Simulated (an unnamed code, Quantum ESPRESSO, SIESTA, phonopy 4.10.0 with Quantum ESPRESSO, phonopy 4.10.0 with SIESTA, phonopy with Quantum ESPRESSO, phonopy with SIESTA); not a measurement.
# SiC (Moissanite): converging finite-displacement phonons

Which setting is enough for the force constants of SiC (Moissanite)?

Calculated with Quantum ESPRESSO 7.5; DFT PBE, scalar-relativistic, plane waves, JTH PAW pseudopotentials (first level).

## Step 1: Set-up

Symmetry: P6_3mc, No. 186, hexagonal system. The conventional cell has a = 3.076 Å, b = 3.076 Å, c = 5.048 Å, α = 90.00°, β = 90.00°, γ = 120.00°. Nearest to Si lie 4 C at 1.87 to 1.94 Å. Nearest to C lie 4 Si at 1.87 to 1.94 Å. Farther neighbours are not listed.

## Step 2: A first look

A cheap run with smearing and empty bands tells whether the crystal has a gap, which sets the smearing width and the k meshes later on.

This step: DFT PBE, scalar-relativistic, plane waves, PAW; PAW set soft_1 (unnamed code).

File input.yaml:

```yaml
crystal:
  lattice:
    - [3.076, 0.0, 0.0]
    - [-1.538, 2.66389414, 0.0]
    - [0.0, 0.0, 5.048]
  atoms:
    - { symbol: Si, position: [0.33333333, 0.66666667, 0.0] }
    - { symbol: Si, position: [0.66666667, 0.33333333, 0.5] }
    - { symbol: C, position: [0.33333333, 0.66666667, 0.385] }
    - { symbol: C, position: [0.66666667, 0.33333333, 0.885] }
kpoints:
  mp_grid: { grid: [6, 6, 4] }
hamiltonian:
  xc: pbe
  pseudopotentials: { kind: paw, paw: { folder: soft_1 } }
scf:
  occupations: { method: gaussian, width: 0.1 }
output:
  forces: true
  stress: true
  eigenvalues: true
```

Launch:

```console
$ dft run input.yaml --threads 4 --pin off --max-ram 9216MiB --backend cpu --events-out ev --progress --plain --runs-dir out
```

Numbers of over 12 decimals in the logs are rounded to 6 here.

Output:

```text
Engine: dft, aarch64-unknown-linux-gnu
Pseudopotentials: kind: paw
Pseudopotential: Si, paw, valence charge 4, recommended cutoff 420 eV (normal), soft_1/Si.paw
Pseudopotential: C, paw, valence charge 4, recommended cutoff 420 eV (normal), soft_1/C.paw
Functional definition: PBE
  parameter kappa = 0.804
  parameter beta = 0.066725
  exchange = pbe_x(kappa = kappa, mu = beta*pi^2/3)
  correlation = pbe_c(beta = beta)
Crystal: 4 atoms, lattice volume = 41.364 Å³
Basis set: ecut = 420 eV, 785 PW (Γ), exchange–correlation on 48×48×72 points (8 copies of the dense FFT grid, shifted against one another)
Bands: 12, of which v1, the nominal top of the filled ones, is band 8 counted from 1 (7 counted from 0)
Symmetry: 12 space group operations
Space group: P63mc (ITA 186), of the structure as read, at distance tolerance 3.5e-5 Å
k-points: 21 of 144 (time reversal used)
[...]
E_smearing   = -0.000000  (= −TS)
  E_closure    = -0.000000  (closes the sum)
  Σ components = -1774.261857   (vs F -1774.261857, Δ=0.00e0)
--- Forces (eV/Å), atoms counted from 1 ---
  atom   1  Si     0.00000000     0.00000000     0.74529398
  atom   2  Si    -0.00000000    -0.00000000     0.74529398
  atom   3  C      0.00000000     0.00000000    -0.74528627
  atom   4  C     -0.00000000    -0.00000000    -0.74528627
  max |Σ_I F_I| component: 1.54e-5 eV/Å
--- Stress (GPa, compression-positive) ---
        5.364477      -0.000000      -0.000000
       -0.000000       5.364477       0.000000
       -0.000000       0.000000       0.352700
  P = ⅓ Tr σ = 3.6939 GPa (36.939 kbar)
--- Band table (eV; the first three rows and the last of 21) ---
  k-point 0: bands = [... 4 lower, 8.2301, 9.5118, 9.5118, 9.7880, 14.4024, 15.7912, 16.2902, 16.2902]
  k-point 1: bands = [... 4 lower, 8.3945, 8.3945, 9.2974, 9.2974, 14.6824, 16.4091, 16.4091, 16.6255]
  k-point 2: bands = [... 4 lower, 8.8209, 8.8209, 8.8209, 8.8209, 15.4873, 15.4873, 16.9540, 16.9540]
  k-point 20: bands = [... 4 lower, 3.9274, 3.9274, 8.0349, 8.0349, 14.5993, 14.5993, 15.7535, 15.7535]
[key lines of the parts left out:]
SCF converged after 8 iterations
Free energy (F): -1774.261857 eV
Fermi energy:    10.948329 eV
```

Run time: 1.3 s. Hardware: 4 threads of Arm Neoverse V1, shared host; peak memory 0.33 GiB; 2.4 s of CPU time.

Worked out from the results:

* pressure: 3.694 GPa
* gap on the k-mesh: 2.324 eV
* volume per atom: 10.34 Å³

A gap of 2.3 eV opens on this mesh, so the crystal is taken as an insulator; the start stands at 3.7 GPa.

## Step 3: The level's own cell, Quantum ESPRESSO PBE

A level has its own equilibrium cell, which is sought here; levels that aren't relaxed below take the first one's cell. Plane waves with JTH PAW potentials: the basis doesn't move with the atoms and converges with the cutoff.

This step: DFT PBE, scalar-relativistic, plane waves, JTH PAW pseudopotentials (Quantum ESPRESSO 7.5).

File relax.py:

```python
import os
import numpy as np
from ase.io import read, write
from ase.calculators.espresso import Espresso, EspressoProfile
from ase.constraints import FixSymmetry
from ase.optimize import BFGS
from ase.filters import FrechetCellFilter

def calculator(label):
    return Espresso(profile=EspressoProfile(command='mpirun -n 4 pw.x -nk 4', pseudo_dir=os.path.abspath('pseudo')), directory=label,
                    pseudopotentials={'Si': 'Si.upf', 'C': 'C.upf'}, kpts=(9, 9, 6),
                    input_data=dict(ecutwfc=68.0, ecutrho=340.0, occupations='smearing', smearing='gaussian', degauss=0.002, conv_thr=1e-10,
                                    mixing_beta=0.7, electron_maxstep=200, tprnfor=True, tstress=True))

atoms = read('POSCAR')
atoms.set_constraint(FixSymmetry(atoms, symprec=1e-3))
atoms.calc = calculator('relax')
opt = BFGS(FrechetCellFilter(atoms), trajectory='relax.traj')
if not opt.run(fmax=0.002, steps=80):
    raise RuntimeError('relaxation not converged')
print('cell', atoms.cell.cellpar().round(4), 'volume per atom', round(atoms.get_volume() / len(atoms), 4))
```

File POSCAR:

```
Si C 
 1.0000000000000000
     3.0760000000000001    0.0000000000000000    0.0000000000000000
    -1.5380000000000000    2.6638941400000000    0.0000000000000000
     0.0000000000000000    0.0000000000000000    5.0480000000000000
 Si  C  
   2   2
Direct
  0.3333333299999999  0.6666666700000000  0.0000000000000000
  0.6666666700000000  0.3333333300000000  0.5000000000000000
  0.3333333299999999  0.6666666700000000  0.3850000000000000
  0.6666666700000000  0.3333333300000000  0.8850000000000000
```

Launch:

```console
$ python relax.py
```

Output:

```text
[banners, grids, parts of the stress and lines that vanish by symmetry left out]
[clock times left out]
Step          Energy          fmax
BFGS:    0    -1774.181126        0.743827
BFGS:    1    -1774.208161        0.414903
BFGS:    2    -1774.220465        0.167872
BFGS:    3    -1774.220904        0.136213
[...]
BFGS:    9    -1774.222213        0.002876
BFGS:   10    -1774.222214        0.001277
cell [  3.0899   3.0899   5.0716  90.      90.     120.    ] volume per atom 10.4836
```

The steps of the relaxation:

```
step  energy less that of the first step (eV)  largest force (eV/Å)  volume (Å³)
   1                                   0.0000                0.7438        41.36
   2                                  -0.0270                0.4149        41.46
   3                                  -0.0393                0.0636        41.63
   4                                  -0.0398                0.0205        41.67
   5                                  -0.0408                0.0303        41.83
   6                                  -0.0411                0.0192        41.92
   7                                  -0.0411                0.0045        41.94
   8                                  -0.0411                0.0005        41.94
   9                                  -0.0411                0.0023        41.94
  10                                  -0.0411                0.0029        41.94
  11                                  -0.0411                0.0013        41.93
```

```
conventional cell, symmetrised  before  after  change
                         a (Å)   3.076  3.090  +0.5 %
                         b (Å)   3.076  3.090  +0.5 %
                         c (Å)   5.048  5.072  +0.5 %
              volume (Å³/atom)   10.34  10.48  +1.4 %
```

The atoms that moved most (Å, as changes of fractional coordinates times the final cell):

```
atom     dx     dy      dz  length
  C4  0.000  0.000  -0.023   0.023
 Si2  0.000  0.000   0.023   0.023
 Si1  0.000  0.000   0.023   0.023
  C3  0.000  0.000  -0.023   0.023
```

The relaxed structure:

```
CELL_PARAMETERS angstrom
3.08992 0.00000 0.00000
-1.54496 2.67595 0.00000
0.00000 0.00000 5.07158
ATOMIC_POSITIONS crystal
Si 0.33333 0.66667 0.00462
Si 0.66667 0.33333 0.50462
C 0.33333 0.66667 0.38038
C 0.66667 0.33333 0.88038
```

Worked out from the results:

```yaml
volume_per_atom: 10.48 Å³
```

The cutoff is raised for this step, since the stress converges more slowly than the forces and a low one would shrink the cell.

## Step 4: Displaced cells, Quantum ESPRESSO PBE (own cell)

At the zone centre all cells move alike, so single atoms of the unit cell are moved, by 0.02 Å along the few directions that symmetry leaves unlike. A plane-wave run of another program serves as the yardstick of the series.

File forces.py:

```python
import os
import numpy as np
from ase.io import read, write
from ase.calculators.espresso import Espresso, EspressoProfile
from glob import glob

def calculator(label):
    return Espresso(profile=EspressoProfile(command='mpirun -n 4 pw.x -nk 4', pseudo_dir=os.path.abspath('pseudo')), directory=label,
                    pseudopotentials={'Si': 'Si.upf', 'C': 'C.upf'}, kpts=(9, 9, 6),
                    input_data=dict(ecutwfc=50.0, ecutrho=250.0, occupations='smearing', smearing='gaussian', degauss=0.002, conv_thr=1e-10,
                                    mixing_beta=0.7, electron_maxstep=200, tprnfor=True, tstress=False))

forces = []
for name in sorted(glob('POSCAR-*')):
    atoms = read(name, format='vasp')
    atoms.calc = calculator(name.replace('POSCAR', 'disp'))
    forces.append(atoms.get_forces())
    print(name, 'energy', round(atoms.get_potential_energy(), 6), 'eV  largest force', round(float(abs(forces[-1]).max()), 5), 'eV/A', flush=True)
np.save('forces.npy', np.array(forces))
```

File POSCAR:

```
Si C 
 1.0000000000000000
     3.0899224033933286    0.0000000000000000    0.0000000000000000
    -1.5449612016966643    2.6759512970612906    0.0000000000000000
     0.0000000000000000    0.0000000000000000    5.0715796999999991
 Si  C  
   2   2
Direct
  0.3333333333333333  0.6666666666666666  0.0046175000000001
  0.6666666666666666  0.3333333333333333  0.5046175000000001
  0.3333333333333333  0.6666666666666666  0.3803825000000001
  0.6666666666666666  0.3333333333333333  0.8803825000000001
```

File displace.py:

```python
import phonopy
from phonopy.interface.calculator import read_crystal_structure, write_supercells_with_displacements

cell, info = read_crystal_structure('POSCAR', interface_mode='vasp')
ph = phonopy.Phonopy(cell, supercell_matrix=[1, 1, 1], primitive_matrix='P')
ph.generate_displacements(distance=0.02)
write_supercells_with_displacements('vasp', ph.supercell, ph.supercells_with_displacements)
ph.save('phonopy_disp.yaml')
print(len(ph.supercells_with_displacements), 'displaced supercells of', len(ph.supercell), 'atoms')
```

Launch:

```console
$ python displace.py
$ python forces.py
```

Output:

```text
POSCAR-001 energy -1774.193339 eV  largest force 0.46595 eV/A
POSCAR-002 energy -1774.193618 eV  largest force 0.43705 eV/A
POSCAR-003 energy -1774.194041 eV  largest force 0.38662 eV/A
POSCAR-004 energy -1774.193907 eV  largest force 0.41357 eV/A
```

The largest force components lie between 0.39 and 0.47 eV/Å. The forces are taken at 50 Ry, well under the cutoff of the relaxation, so they carry a larger basis error.

## Step 5: From forces to phonons, Quantum ESPRESSO PBE (own cell)

Forces over shifts give the constants, symmetry fills in the rest, and the drift of the forces is removed so that the acoustic modes vanish at Γ.

File phonons.py:

```python
import numpy as np
import phonopy

ph = phonopy.load('phonopy_disp.yaml', produce_fc=False, is_nac=False)
f = np.load('forces.npy')
ph.forces = f - f.mean(axis=1, keepdims=True)
ph.produce_force_constants()
ph.symmetrize_force_constants()
ph.run_qpoints([[0, 0, 0]])
print('THz', np.round(ph.qpoints.frequencies[0], 3))
ph.set_irreps([0, 0, 0], degeneracy_tolerance=0.05)
ph.show_irreps()
```

Launch:

```console
$ python phonons.py
```

Output:

```text
THz [-0.    -0.     0.     7.628  7.628 17.541 22.166 22.166 22.514 23.288
 23.288 24.476]

-------------------------------
  Irreducible representations
-------------------------------
q-point: [0. 0. 0.]
Point group: 6mm
Point group at q-point: 6mm

Original rotation matrices:

     1         2         3         4         5         6
 --------  --------  --------  --------  --------  --------
  1  0  0   1 -1  0   0 -1  0  -1  0  0  -1  1  0   0  1  0
  0  1  0   1  0  0   1 -1  0   0 -1  0  -1  0  0  -1  1  0
  0  0  1   0  0  1   0  0  1   0  0  1   0  0  1   0  0  1

     7         8         9        10        11        12
 --------  --------  --------  --------  --------  --------
  0  1  0   1  0  0   1 -1  0   0 -1  0  -1  0  0  -1  1  0
  1  0  0   1 -1  0   0 -1  0  -1  0  0  -1  1  0   0  1  0
  0  0  1   0  0  1   0  0  1   0  0  1   0  0  1   0  0  1

Transformation matrix:

 1.000 -0.000  0.000
 0.000  1.000  0.000
 0.000  0.000  1.000

Rotation matrices after transformation matrix:

     E        C6        C3        C2        C3        C6
 --------  --------  --------  --------  --------  --------
  1  0  0   1 -1  0   0 -1  0  -1  0  0  -1  1  0   0  1  0
  0  1  0   1  0  0   1 -1  0   0 -1  0  -1  0  0  -1  1  0
  0  0  1   0  0  1   0  0  1   0  0  1   0  0  1   0  0  1

    sgd       sgv       sgd       sgv       sgd       sgv
 --------  --------  --------  --------  --------  --------
  0  1  0   1  0  0   1 -1  0   0 -1  0  -1  0  0  -1  1  0
  1  0  0   1 -1  0   0 -1  0  -1  0  0  -1  1  0   0  1  0
  0  0  1   0  0  1   0  0  1   0  0  1   0  0  1   0  0  1

Character table:

  1 (  -0.000): Not found. Try adjusting tolerance value in IRREPS.
    ( 3,   0.0) ( 2,   0.0) ( 0,   0.0) ( 1, 180.0) ( 0,   0.0) ( 2,   0.0)
    ( 1,   0.0) ( 1,   0.0) ( 1,   0.0) ( 1,   0.0) ( 1,   0.0) ( 1,   0.0)

  4 (   7.628): E2
    ( 2,   0.0) ( 1, 180.0) ( 1, 180.0) ( 2,   0.0) ( 1, 180.0) ( 1, 180.0)
    ( 0,   0.0) ( 0,   0.0) ( 0,   0.0) ( 0,   0.0) ( 0,   0.0) ( 0,   0.0)

  6 (  17.541): B1
    ( 1,   0.0) ( 1, 180.0) ( 1,   0.0) ( 1, 180.0) ( 1,   0.0) ( 1, 180.0)
    ( 1, 180.0) ( 1,   0.0) ( 1, 180.0) ( 1,   0.0) ( 1, 180.0) ( 1,   0.0)

  7 (  22.166): E2
    ( 2,   0.0) ( 1, 180.0) ( 1, 180.0) ( 2,   0.0) ( 1, 180.0) ( 1, 180.0)
    ( 0,   0.0) ( 0,   0.0) ( 0,   0.0) ( 0,   0.0) ( 0,   0.0) ( 0,   0.0)

  9 (  22.514): A1
    ( 1,   0.0) ( 1,   0.0) ( 1,   0.0) ( 1,   0.0) ( 1,   0.0) ( 1,   0.0)
    ( 1,   0.0) ( 1,   0.0) ( 1,   0.0) ( 1,   0.0) ( 1,   0.0) ( 1,   0.0)

 10 (  23.288): E1
    ( 2,   0.0) ( 1,   0.0) ( 1, 180.0) ( 2, 180.0) ( 1, 180.0) ( 1,   0.0)
    ( 0,   0.0) ( 0,   0.0) ( 0,   0.0) ( 0,   0.0) ( 0,   0.0) ( 0,   0.0)

 12 (  24.476): B1
    ( 1,   0.0) ( 1, 180.0) ( 1,   0.0) ( 1, 180.0) ( 1,   0.0) ( 1, 180.0)
    ( 1, 180.0) ( 1,   0.0) ( 1, 180.0) ( 1,   0.0) ( 1, 180.0) ( 1,   0.0)
```

Numbers from this step:

| Quantity | Value |
| --- | --- |
| highest optical zone-centre mode (no LO-TO term) | 816.4 cm⁻¹ |
| lowest optical zone-centre mode | 254.4 cm⁻¹ |

No LO-TO term; unit eigenvectors of the mass-weighted matrix. The modes at Γ (shares of kinetic energy by element, %):

```
mode  frequency (cm⁻¹)  Si %  C %
   1               0.0    70   30
   2               0.0    70   30
   3               0.0    70   30
   4             254.4    73   27
   5             254.4    73   27
   6             585.1   100    0
   7             739.4    27   73
   8             739.4    27   73
   9             751.0    30   70
  10             776.8    30   70
  11             776.8    30   70
  12             816.4     0  100
```

Displacements in mode 4 (254.4 cm⁻¹), the largest set to 1:
```
Si1  0.00 -1.00  0.00
Si2  0.00  1.00  0.00
C3   0.00  0.92  0.00
C4   0.00 -0.92  0.00
```

Displacements in mode 10 (776.8 cm⁻¹), the largest set to 1:
```
Si1  0.00 -0.43  0.00
Si2  0.00 -0.43  0.00
C3   0.00  1.00  0.00
C4   0.00  1.00  0.00
```

The lowest optical mode at Γ lies at 254 cm⁻¹.

## Step 6: Forces on displaced atoms, energy shift 0.001 Ry

The energy shift sets how far the orbitals reach: a small one means longer, softer and dearer orbitals. Strictly confined atomic orbitals (DZP) keep the basis small; forces then carry an error of the basis and a ripple from the real-space grid.

This step: DFT PBE, numerical atomic orbitals (DZP), PseudoDojo norm-conserving pseudopotentials converted to PSML (SIESTA 5.4.2).

File forces.py:

```python
import os
import numpy as np
from ase.io import read, write
from ase.units import Rydberg
from ase.calculators.siesta import Siesta
from ase.calculators.siesta.parameters import Species
from glob import glob

def calculator(label):
    return Siesta(label='siesta', directory=label, command='mpirun -n 4 siesta < PREFIX.fdf > PREFIX.out', xc='PBE', basis_set='DZP',
                  energy_shift=0.001 * Rydberg, mesh_cutoff=800 * Rydberg, spin='non-polarized', pseudo_path=os.path.abspath('pseudo'), symlink_pseudos=True,
                  species=[Species(symbol=e, basis_set='DZP', pseudopotential=e + '.psml') for e in ['Si', 'C']],
                  fdf_arguments={'kgrid.MonkhorstPack': ['9 0 0 0.0', '0 9 0 0.0', '0 0 6 0.0'], 'SCF.DM.Tolerance': 1e-6, 'MaxSCFIterations': 200, 'SCF.MustConverge': True,
                                 'ElectronicTemperature': '0.01 eV', 'SCF.Mixer.Weight': 0.2, 'SCF.Mixer.History': 8, 'Diag.ParallelOverK': True,
                                 'Grid.CellSampling': ['0.5 0.5 0.0', '0.5 0.0 0.5', '0.0 0.5 0.5']})

forces = []
for name in sorted(glob('POSCAR-*')):
    atoms = read(name, format='vasp')
    atoms.calc = calculator(name.replace('POSCAR', 'disp'))
    forces.append(atoms.get_forces())
    print(name, 'energy', round(atoms.get_potential_energy(), 6), 'eV  largest force', round(float(abs(forces[-1]).max()), 5), 'eV/A', flush=True)
np.save('forces.npy', np.array(forces))
```

POSCAR is that of step 4.

displace.py is that of step 4.

Launch:

```console
$ python displace.py
$ python forces.py
```

Output:

```text
POSCAR-001 energy -558.254912 eV  largest force 0.47015 eV/A
POSCAR-002 energy -558.254285 eV  largest force 0.49028 eV/A
POSCAR-003 energy -558.254783 eV  largest force 0.43747 eV/A
POSCAR-004 energy -558.255435 eV  largest force 0.41421 eV/A
```

The largest force components lie between 0.41 and 0.49 eV/Å.

## Step 7: Force constants by phonopy, energy shift 0.001 Ry

phonons.py is that of step 5.

Launch:

```console
$ python phonons.py
```

Output:

```text
THz [-0.     0.     0.     7.679  7.679 17.972 23.324 23.324 23.564 24.351
 24.351 25.015]

-------------------------------
  Irreducible representations
-------------------------------
q-point: [0. 0. 0.]
Point group: 6mm
Point group at q-point: 6mm

Original rotation matrices:

     1         2         3         4         5         6
 --------  --------  --------  --------  --------  --------
  1  0  0   1 -1  0   0 -1  0  -1  0  0  -1  1  0   0  1  0
  0  1  0   1  0  0   1 -1  0   0 -1  0  -1  0  0  -1  1  0
  0  0  1   0  0  1   0  0  1   0  0  1   0  0  1   0  0  1

     7         8         9        10        11        12
 --------  --------  --------  --------  --------  --------
[...]
Transformation matrix:

 1.000 -0.000  0.000
 0.000  1.000  0.000
 0.000  0.000  1.000

Rotation matrices after transformation matrix:

     E        C6        C3        C2        C3        C6
 --------  --------  --------  --------  --------  --------
[...]
sgd       sgv       sgd       sgv       sgd       sgv
 --------  --------  --------  --------  --------  --------
[...]
1  0  0   1 -1  0   0 -1  0  -1  0  0  -1  1  0   0  1  0
  0  0  1   0  0  1   0  0  1   0  0  1   0  0  1   0  0  1

Character table:

  1 (  -0.000): Not found. Try adjusting tolerance value in IRREPS.
    ( 3,   0.0) ( 2,   0.0) ( 0,   0.0) ( 1, 180.0) ( 0,   0.0) ( 2,   0.0)
    ( 1,   0.0) ( 1,   0.0) ( 1,   0.0) ( 1,   0.0) ( 1,   0.0) ( 1,   0.0)

  4 (   7.679): E2
    ( 2,   0.0) ( 1, 180.0) ( 1, 180.0) ( 2,   0.0) ( 1, 180.0) ( 1, 180.0)
[...]
6 (  17.972): B1
[...]
7 (  23.324): E2
[...]
9 (  23.564): A1
[...]
10 (  24.351): E1
[...]
12 (  25.015): B1
    ( 1,   0.0) ( 1, 180.0) ( 1,   0.0) ( 1, 180.0) ( 1,   0.0) ( 1, 180.0)
    ( 1, 180.0) ( 1,   0.0) ( 1, 180.0) ( 1,   0.0) ( 1, 180.0) ( 1,   0.0)
```

The highest optical mode goes from 816 cm⁻¹ in the first run to 834 cm⁻¹ in the same cell.

(Part 1 of 3 ends here.)

[Host names and launcher messages were left out of these logs when they were recorded.]

[Logs are printed without paths, hosts, clocks, repeated set-up lines and the standing remarks that a program may print on its own settings, such as how far it seeks lower states.]

[Hosts, paths, dates, database ids (printed as entryN), source tags and the programs' standing remarks are cut or masked in the printed files.]
